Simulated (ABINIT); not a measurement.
# Beyond one shot: LiH (Fm-3m), part 2 of 3

Aim: iterate the self-energy on LiH (Fm-3m) and follow the gap from cycle to cycle.

ABINIT 10.8.3; PBE and many-body steps on it, plane waves. Known limits of the many-body steps: not at the basis limit.

So far. Step 4 (G0W0): The gap on the mesh goes from 3.02 eV to 4.83 eV, a correction of +1.80 eV. Step 5 (Self-consistent COHSEX, cycle 1): Against G0W0 in ABINIT (6×6×6 mesh, 29 bands, screening to 108.8 eV, Godby-Needs plasmon pole), the gap moves by +1.485 eV.

The database entry behind the starting cell differs from later determinations by our own check (the deuteride, about 0.2 % short), so it need not match the best structure at ambient conditions.

## 6. Screening, 6×6×6 mesh, 29 bands, screening to 108.8 eV

This step: RPA screening on PBE, plane waves, norm-conserving pseudopotentials.

Contents of run.abi:

```
acell 3*1.0 Angstrom
rprim 
  0.000000000000 2.036750000000 2.036750000000
  2.036750000000 -0.000000000000 2.036750000000
  2.036750000000 2.036750000000 -0.000000000000
ntypat 2
znucl 3 1
natom 2
typat 1 2
xred 
  0.000000000000 0.000000000000 0.000000000000
  0.500000000000 0.500000000000 0.500000000000
pp_dirpath "pseudos"
pseudos "Li.upf, H.upf"
ecut 33
ngkpt 6 6 6
nshiftk 1
shiftk 0 0 0
kptopt 1
chksymbreak 0
istwfk *1
occopt 1
irdwfk 1
optdriver 3
nband 29
ecuteps 4
inclvkb 2
awtr 1
symchi 1
gwcalctyp 27
nfreqre 1
nfreqim 0
mbpt_sciss 4.059 eV
nqptdm 1
qptdm 
  0 0 0
indata_prefix "in"
outdata_prefix "out"
tmpdata_prefix "tmp"
```

Launch:

```
OMP_NUM_THREADS=1 mpirun -n 4 abinit run.abi > log
```

What it wrote:

```text
.Version 10.8.3 of ABINIT. v10.8.2 released Aug 2026.

 Symmetries : space group Fm -3 m (#225); Bravais cF (face-center cubic)
[... echo of the input left out ...]
== DATASET  1 ==================================================================
-   mpi_nproc: 4, omp_nthreads: 1 (-1 if OMP is not activated)

--- !DatasetInfo
iteration_state: {dtset: 1, }
dimensions: {natom: 2, nkpt: 16, mband: 29, nsppol: 1, nspinor: 1, nspden: 1, mpw: 1056, }
cutoff_energies: {ecut:  33.0, pawecutdg:  -1.0, }
electrons: {nelect:   4.00000000E+00, charge:   0.00000000E+00, occopt:   1.00000000E+00, tsmear:   1.00000000E-02, }

 SCREENING: Calculation of the susceptibility and dielectric matrices

 Based on a program developped by R.W. Godby, V. Olevano, G. Onida, and L. Reining.
 Incorporated in ABINIT by V. Olevano, G.-M. Rignanese, and M. Torrent.
.Using double precision arithmetic ; gwpc =  8

[... cell and pseudopotentials left out ...]
--------------------------------------------------------------------------------

 ==== K-mesh for the wavefunctions ====
 Number of points in the irreducible wedge :    16
[... list of points left out ...]
 Together with 48 symmetry operations and time-reversal symmetry
 yields   216 points in the full Brillouin Zone.

 ==== Q-mesh for the screening function ====
 Number of points in the irreducible wedge :    16
[... list of points left out ...]
 Together with 48 symmetry operations and time-reversal symmetry
 yields   216 points in the full Brillouin Zone.

 setmesh: FFT mesh size selected  =    20x   20x   20
          total number of points  =         8000

 vcoul_init : cutoff-mode = AUXILIARY_FUNCTION
 q-points for optical limit:   1
     1)      0.000010    0.000020    0.000030

 Dielectric matrix will be calculated only for some
 selected q points provided by the user through the input variables
 nqptdm and qptdm

- screening: taking advantage of time-reversal symmetry
- Maximum band index for partially occupied states nbvw = 2
- Remaining bands to be divided among processors   nbcw = 27
- Number of bands treated by each node ~6

 rdqps: reading QP wavefunctions of the previous step
        looking for file in_QPS
 file not found, 1st iteration initialized with KS eigenelements

 screening : performing a first self-consistency
 update of the energies in W by a scissor operator
 applying a scissor operator of [eV] :   4.059

 Number of electrons calculated from density =    4.0000; Expected =    4.0000
 average of density, n =  0.035077
 r_s =    1.8951
 omega_plasma =   18.0662 [eV]

 calculating chi0 at frequencies [eV] :
  1    0.000000E+00    0.000000E+00

--------------------------------------------------------------------------------
  q-point number  1        q = ( 0.000000, 0.000000, 0.000000) [r.l.u.]
--------------------------------------------------------------------------------
[... chi0 elements left out ...]
 For q-point:  0.000010 0.000020 0.000030
  dielectric constant =   2.8919
  dielectric constant without local fields =   3.0688

  Average fulfillment of the sum rule on Im[epsilon] for q-point    1 :     76.42  [%]
[... wings left out ...]
== END DATASET(S) ==============================================================
================================================================================

 -outvars: echo values of variables after computation  --------
           etotal      0.0000000000E+00
            nband          29
             nkpt          16
          spgroup         225
 [... the other variables as echoed above ...]

 Calculation completed.
```

Run time: 1.6 s. Hardware: 4 MPI ranks of Arm Neoverse V1, shared host; peak memory 0.09 GiB; 6.1 s of CPU time.

This step gave:

| Quantity | Value |
| --- | --- |
| ε∞ with local fields, on this mesh, along the program's q direction | 2.892 |
| the same without local fields | 3.069 |
| plasma frequency | 18.07 eV |
| plane waves in the screening matrix | 59 |

This screening uses the functional's bands under a rigid shift, the mean opening of the cycle before.

## 7. Screening, 6×6×6 mesh, 29 bands, screening to 108.8 eV

This step: RPA screening on PBE from quasiparticle energies and orbitals, plane waves, norm-conserving pseudopotentials.

run.abi: that of step 6 with these lines changed.

```diff
@@ -32,6 +32,20 @@
 nfreqim 0
-mbpt_sciss 4.059 eV
-nqptdm 1
+irdqps 1
+nqptdm 15
 qptdm 
-  0 0 0
+  0.1666666667 0.0000000000 0.0000000000
+  0.3333333333 0.0000000000 0.0000000000
+  0.5000000000 0.0000000000 0.0000000000
+  0.1666666667 0.1666666667 0.0000000000
+  0.3333333333 0.1666666667 0.0000000000
+  0.5000000000 0.1666666667 0.0000000000
+  -0.3333333333 0.1666666667 0.0000000000
+  -0.1666666667 0.1666666667 0.0000000000
+  0.3333333333 0.3333333333 0.0000000000
+  0.5000000000 0.3333333333 0.0000000000
+  -0.3333333333 0.3333333333 0.0000000000
+  0.5000000000 0.5000000000 0.0000000000
+  0.5000000000 0.3333333333 0.1666666667
+  -0.3333333333 0.3333333333 0.1666666667
+  -0.3333333333 0.5000000000 0.1666666667
 indata_prefix "in"
```

Contents of mrgscr.stdin:

```
2
merged
q0_SCR
out_SCR
1
```

Launch:

```
OMP_NUM_THREADS=1 mpirun -n 4 abinit run.abi > log; mrgscr < mrgscr.stdin
```

What it wrote:

```text
.Version 10.8.3 of ABINIT. v10.8.2 released Aug 2026.

 Symmetries : space group Fm -3 m (#225); Bravais cF (face-center cubic)
[... echo of the input left out ...]
== DATASET  1 ==================================================================
-   mpi_nproc: 4, omp_nthreads: 1 (-1 if OMP is not activated)

--- !DatasetInfo
iteration_state: {dtset: 1, }
dimensions: {natom: 2, nkpt: 16, mband: 29, nsppol: 1, nspinor: 1, nspden: 1, mpw: 1056, }
cutoff_energies: {ecut:  33.0, pawecutdg:  -1.0, }
[...]
q-point number  1        q = ( 0.166667, 0.000000, 0.000000) [r.l.u.]
--------------------------------------------------------------------------------
[... chi0 elements left out ...]
  Average fulfillment of the sum rule on Im[epsilon] for q-point    2 :    108.93  [%]

--------------------------------------------------------------------------------
  q-point number  2        q = ( 0.333333, 0.000000, 0.000000) [r.l.u.]
--------------------------------------------------------------------------------
[... chi0 elements left out ...]
  Average fulfillment of the sum rule on Im[epsilon] for q-point    3 :     99.98  [%]

 [... 13 further q-points ...]
```

Run time: 3.1 s. Hardware: 4 MPI ranks; peak memory 0.38 GiB; 12 s of CPU time.

This step gave:

```
plasma frequency                    : 18.07 eV
plane waves in the screening matrix : 59
```

This screening reads the quasiparticle levels of the cycle before.

## 8. Self-consistent COHSEX, cycle 2

The corrected levels of the last cycle go back in.

This step: self-consistent COHSEX on PBE, plane waves, norm-conserving pseudopotentials.

run.abi: that of step 7 with these lines changed.

```diff
@@ -23,14 +23,10 @@
 irdwfk 1
-optdriver 3
+optdriver 4
 nband 29
-ecuteps 4
-inclvkb 2
-awtr 1
-symchi 1
 gwcalctyp 27
-nfreqre 1
-nfreqim 0
-irdqps 1
-nqptdm 15
-qptdm 
+ecutsigx 33
+symsigma 0
+nkptgw 16
+kptgw 
+  0.0000000000 0.0000000000 0.0000000000
   0.1666666667 0.0000000000 0.0000000000
@@ -50,2 +46,22 @@
   -0.3333333333 0.5000000000 0.1666666667
+bdgw 
+  1 28
+  1 28
+  1 28
+  1 28
+  1 28
+  1 28
+  1 28
+  1 28
+  1 28
+  1 28
+  1 28
+  1 28
+  1 28
+  1 28
+  1 28
+  1 28
+ecuteps 4
+irdscr 1
+irdqps 1
 indata_prefix "in"
```

Launch:

```
OMP_NUM_THREADS=1 mpirun -n 4 abinit run.abi > log
```

What it wrote:

```text
.Version 10.8.3 of ABINIT. v10.8.2 released Aug 2026.

 Symmetries : space group Fm -3 m (#225); Bravais cF (face-center cubic)
[... echo of the input left out ...]
== DATASET  1 ==================================================================
-   mpi_nproc: 4, omp_nthreads: 1 (-1 if OMP is not activated)

--- !DatasetInfo
iteration_state: {dtset: 1, }
dimensions: {natom: 2, nkpt: 16, mband: 29, nsppol: 1, nspinor: 1, nspden: 1, mpw: 1056, }
cutoff_energies: {ecut:  33.0, pawecutdg:  -1.0, }
[...]
.  kptgw no:  3; Maximum DeltaE = (   1.081  -0.000) for band index: 14
[...]
.  kptgw no: 15; Maximum DeltaE = (   1.084  -0.000) for band index: 26
.  kptgw no: 16; Maximum DeltaE = (   1.186   0.000) for band index: 25

== END DATASET(S) ==============================================================
================================================================================

 -outvars: echo values of variables after computation  --------
           etotal      0.0000000000E+00
            nband          29
             nkpt          16
          spgroup         225
 [... the other variables as echoed above ...]

 Calculation completed.
```

Run time: 64 s. Hardware: 4 MPI ranks; peak memory 1.2 GiB; 4.3 min of CPU time.

Numbers from this step:

| Quantity | Value |
| --- | --- |
| quasiparticle gap on the mesh | 7.21 eV |
| gap of the density functional on the mesh | 3.022 eV |
| k of the valence top | -0.3333, 0.5, 0.1667 |
| k of the conduction bottom | 0.5, 0.5, 0 |
| least direct quasiparticle gap on the computed points | 7.223 eV |

Against the cycle before, the gap moves by +0.899 eV.

## 9. Screening, 6×6×6 mesh, 29 bands, screening to 108.8 eV

This step: RPA screening on PBE, plane waves, norm-conserving pseudopotentials.

Contents of run.abi:

```
acell 3*1.0 Angstrom
rprim 
  0.000000000000 2.036750000000 2.036750000000
  2.036750000000 -0.000000000000 2.036750000000
  2.036750000000 2.036750000000 -0.000000000000
ntypat 2
znucl 3 1
natom 2
typat 1 2
xred 
  0.000000000000 0.000000000000 0.000000000000
  0.500000000000 0.500000000000 0.500000000000
pp_dirpath "pseudos"
pseudos "Li.upf, H.upf"
ecut 33
ngkpt 6 6 6
nshiftk 1
shiftk 0 0 0
kptopt 1
chksymbreak 0
istwfk *1
occopt 1
irdwfk 1
optdriver 3
nband 29
ecuteps 4
inclvkb 2
awtr 1
symchi 1
gwcalctyp 27
nfreqre 1
nfreqim 0
mbpt_sciss 5.071 eV
nqptdm 1
qptdm 
  0 0 0
indata_prefix "in"
outdata_prefix "out"
tmpdata_prefix "tmp"
```

What it wrote:

```text
.Version 10.8.3 of ABINIT. v10.8.2 released Aug 2026.

 Symmetries : space group Fm -3 m (#225); Bravais cF (face-center cubic)
[... echo of the input left out ...]
== DATASET  1 ==================================================================
-   mpi_nproc: 4, omp_nthreads: 1 (-1 if OMP is not activated)

--- !DatasetInfo
iteration_state: {dtset: 1, }
dimensions: {natom: 2, nkpt: 16, mband: 29, nsppol: 1, nspinor: 1, nspden: 1, mpw: 1056, }
cutoff_energies: {ecut:  33.0, pawecutdg:  -1.0, }
[...]
[... chi0 elements left out ...]
 For q-point:  0.000010 0.000020 0.000030
  dielectric constant =   2.7278
  dielectric constant without local fields =   2.8799

  Average fulfillment of the sum rule on Im[epsilon] for q-point    1 :     78.05  [%]
[... wings left out ...]
== END DATASET(S) ==============================================================
================================================================================

 -outvars: echo values of variables after computation  --------
           etotal      0.0000000000E+00
            nband          29
             nkpt          16
          spgroup         225
 [... the other variables as echoed above ...]

 Calculation completed.
```

Wall time 1.6 s (4 MPI ranks); peak memory 0.09 GiB.

This step gave:

```yaml
eps_infinity_with_local_fields_on_this_mesh_along_the_program_s_q_direction: 2.728
the_same_without_local_fields: 2.880
plasma_frequency: 18.07 eV
plane_waves_in_the_screening_matrix: 59
```

This screening uses the functional's bands under a rigid shift, the mean opening of the cycle before.

## 10. Screening, 6×6×6 mesh, 29 bands, screening to 108.8 eV

This step: RPA screening on PBE from quasiparticle energies and orbitals, plane waves, norm-conserving pseudopotentials.

run.abi: that of step 9 with these lines changed.

```diff
@@ -32,6 +32,20 @@
 nfreqim 0
-mbpt_sciss 5.071 eV
-nqptdm 1
+irdqps 1
+nqptdm 15
 qptdm 
-  0 0 0
+  0.1666666667 0.0000000000 0.0000000000
+  0.3333333333 0.0000000000 0.0000000000
+  0.5000000000 0.0000000000 0.0000000000
+  0.1666666667 0.1666666667 0.0000000000
+  0.3333333333 0.1666666667 0.0000000000
+  0.5000000000 0.1666666667 0.0000000000
+  -0.3333333333 0.1666666667 0.0000000000
+  -0.1666666667 0.1666666667 0.0000000000
+  0.3333333333 0.3333333333 0.0000000000
+  0.5000000000 0.3333333333 0.0000000000
+  -0.3333333333 0.3333333333 0.0000000000
+  0.5000000000 0.5000000000 0.0000000000
+  0.5000000000 0.3333333333 0.1666666667
+  -0.3333333333 0.3333333333 0.1666666667
+  -0.3333333333 0.5000000000 0.1666666667
 indata_prefix "in"
```

mrgscr.stdin is that of step 7.

Launch:

```
OMP_NUM_THREADS=1 mpirun -n 4 abinit run.abi > log; mrgscr < mrgscr.stdin
```

What it wrote:

```text
.Version 10.8.3 of ABINIT. v10.8.2 released Aug 2026.

 Symmetries : space group Fm -3 m (#225); Bravais cF (face-center cubic)
[... echo of the input left out ...]
== DATASET  1 ==================================================================
-   mpi_nproc: 4, omp_nthreads: 1 (-1 if OMP is not activated)

--- !DatasetInfo
iteration_state: {dtset: 1, }
dimensions: {natom: 2, nkpt: 16, mband: 29, nsppol: 1, nspinor: 1, nspden: 1, mpw: 1056, }
cutoff_energies: {ecut:  33.0, pawecutdg:  -1.0, }
[...]
q-point number  1        q = ( 0.166667, 0.000000, 0.000000) [r.l.u.]
--------------------------------------------------------------------------------
[... chi0 elements left out ...]
  Average fulfillment of the sum rule on Im[epsilon] for q-point    2 :    113.23  [%]

--------------------------------------------------------------------------------
  q-point number  2        q = ( 0.333333, 0.000000, 0.000000) [r.l.u.]
--------------------------------------------------------------------------------
[... chi0 elements left out ...]
  Average fulfillment of the sum rule on Im[epsilon] for q-point    3 :    103.49  [%]

 [... 13 further q-points ...]
```

Elapsed: 3.2 s, on 4 MPI ranks; peak memory 0.38 GiB.

This step gave:

```
plasma frequency                    : 18.07 eV
plane waves in the screening matrix : 59
```

This screening reads the quasiparticle levels of the cycle before.

## 11. Self-consistent COHSEX, cycle 3

This step: self-consistent COHSEX on PBE, plane waves, norm-conserving pseudopotentials.

run.abi: that of step 10 with these lines changed.

```diff
@@ -23,14 +23,10 @@
 irdwfk 1
-optdriver 3
+optdriver 4
 nband 29
-ecuteps 4
-inclvkb 2
-awtr 1
-symchi 1
 gwcalctyp 27
-nfreqre 1
-nfreqim 0
-irdqps 1
-nqptdm 15
-qptdm 
+ecutsigx 33
+symsigma 0
+nkptgw 16
+kptgw 
+  0.0000000000 0.0000000000 0.0000000000
   0.1666666667 0.0000000000 0.0000000000
@@ -50,2 +46,22 @@
   -0.3333333333 0.5000000000 0.1666666667
+bdgw 
+  1 28
+  1 28
+  1 28
+  1 28
+  1 28
+  1 28
+  1 28
+  1 28
+  1 28
+  1 28
+  1 28
+  1 28
+  1 28
+  1 28
+  1 28
+  1 28
+ecuteps 4
+irdscr 1
+irdqps 1
 indata_prefix "in"
```

Launch:

```
OMP_NUM_THREADS=1 mpirun -n 4 abinit run.abi > log
```

What it wrote:

```text
.Version 10.8.3 of ABINIT. v10.8.2 released Aug 2026.

 Symmetries : space group Fm -3 m (#225); Bravais cF (face-center cubic)
[... echo of the input left out ...]
== DATASET  1 ==================================================================
-   mpi_nproc: 4, omp_nthreads: 1 (-1 if OMP is not activated)

--- !DatasetInfo
iteration_state: {dtset: 1, }
dimensions: {natom: 2, nkpt: 16, mband: 29, nsppol: 1, nspinor: 1, nspden: 1, mpw: 1056, }
cutoff_energies: {ecut:  33.0, pawecutdg:  -1.0, }
[...]
.  kptgw no:  3; Maximum DeltaE = (   0.223  -0.000) for band index: 14
[...]
.  kptgw no: 15; Maximum DeltaE = (   0.220   0.000) for band index: 26
.  kptgw no: 16; Maximum DeltaE = (   0.243   0.000) for band index: 25

== END DATASET(S) ==============================================================
================================================================================

 -outvars: echo values of variables after computation  --------
           etotal      0.0000000000E+00
            nband          29
             nkpt          16
          spgroup         225
 [... the other variables as echoed above ...]

 Calculation completed.
```

Elapsed: 63 s, on 4 MPI ranks; peak memory 1.2 GiB.

Numbers from this step:

```yaml
quasiparticle_gap_on_the_mesh: 7.429 eV
gap_of_the_density_functional_on_the_mesh: 3.022 eV
k_of_the_valence_top: -0.3333, 0.5, 0.1667
k_of_the_conduction_bottom: 0.5, 0.5, 0
least_direct_quasiparticle_gap_on_the_computed_points: 7.445 eV
```

Against the cycle before, the gap moves by +0.219 eV.

## 12. Screening, 6×6×6 mesh, 29 bands, screening to 108.8 eV

This step: RPA screening on PBE, plane waves, norm-conserving pseudopotentials.

Contents of run.abi:

```
acell 3*1.0 Angstrom
rprim 
  0.000000000000 2.036750000000 2.036750000000
  2.036750000000 -0.000000000000 2.036750000000
  2.036750000000 2.036750000000 -0.000000000000
ntypat 2
znucl 3 1
natom 2
typat 1 2
xred 
  0.000000000000 0.000000000000 0.000000000000
  0.500000000000 0.500000000000 0.500000000000
pp_dirpath "pseudos"
pseudos "Li.upf, H.upf"
ecut 33
ngkpt 6 6 6
nshiftk 1
shiftk 0 0 0
kptopt 1
chksymbreak 0
istwfk *1
occopt 1
irdwfk 1
optdriver 3
nband 29
ecuteps 4
inclvkb 2
awtr 1
symchi 1
gwcalctyp 27
nfreqre 1
nfreqim 0
mbpt_sciss 5.294 eV
nqptdm 1
qptdm 
  0 0 0
indata_prefix "in"
outdata_prefix "out"
tmpdata_prefix "tmp"
```

What it wrote:

```text
.Version 10.8.3 of ABINIT. v10.8.2 released Aug 2026.

 Symmetries : space group Fm -3 m (#225); Bravais cF (face-center cubic)
[... echo of the input left out ...]
== DATASET  1 ==================================================================
-   mpi_nproc: 4, omp_nthreads: 1 (-1 if OMP is not activated)

--- !DatasetInfo
iteration_state: {dtset: 1, }
dimensions: {natom: 2, nkpt: 16, mband: 29, nsppol: 1, nspinor: 1, nspden: 1, mpw: 1056, }
cutoff_energies: {ecut:  33.0, pawecutdg:  -1.0, }
[...]
[... chi0 elements left out ...]
 For q-point:  0.000010 0.000020 0.000030
  dielectric constant =   2.6956
  dielectric constant without local fields =   2.8430

  Average fulfillment of the sum rule on Im[epsilon] for q-point    1 :     78.41  [%]
[... wings left out ...]
== END DATASET(S) ==============================================================
================================================================================

 -outvars: echo values of variables after computation  --------
           etotal      0.0000000000E+00
            nband          29
             nkpt          16
          spgroup         225
 [... the other variables as echoed above ...]

 Calculation completed.
```

The job ended after 1.6 s (4 MPI ranks; peak memory 0.09 GiB; 6 s of CPU time).

Numbers from this step:

* ε∞ with local fields, on this mesh, along the program's q direction: 2.696
* the same without local fields: 2.843
* plasma frequency: 18.07 eV
* plane waves in the screening matrix: 59

This screening uses the functional's bands under a rigid shift, the mean opening of the cycle before.

(Part 2 of 3 ends here.)

[Paths, hosts, dates, memory and timing lines, banners, echoed tables and standing remarks are left out of the program output.]

[Logs are printed without paths, hosts, clocks, repeated set-up lines and the standing remarks that a program may print on its own settings, such as how far it seeks lower states.]

[Runs of the session that timed out or met a known fault of the program may be left out.]

[Hosts, paths, dates, database ids (printed as entryN), source tags and the programs' standing remarks are cut or masked in the printed files.]

[G0W0 gaps are taken among the corrected bands and points alone; a level outside them can change the order at an edge.]

[Where the unnamed code stands beside ABINIT at settings called matched, ABINIT's density can come from a denser mesh and the files from another edition; pairs whose starting gaps differed by over 0.03 eV were left out, so agreement reads better than it is.]
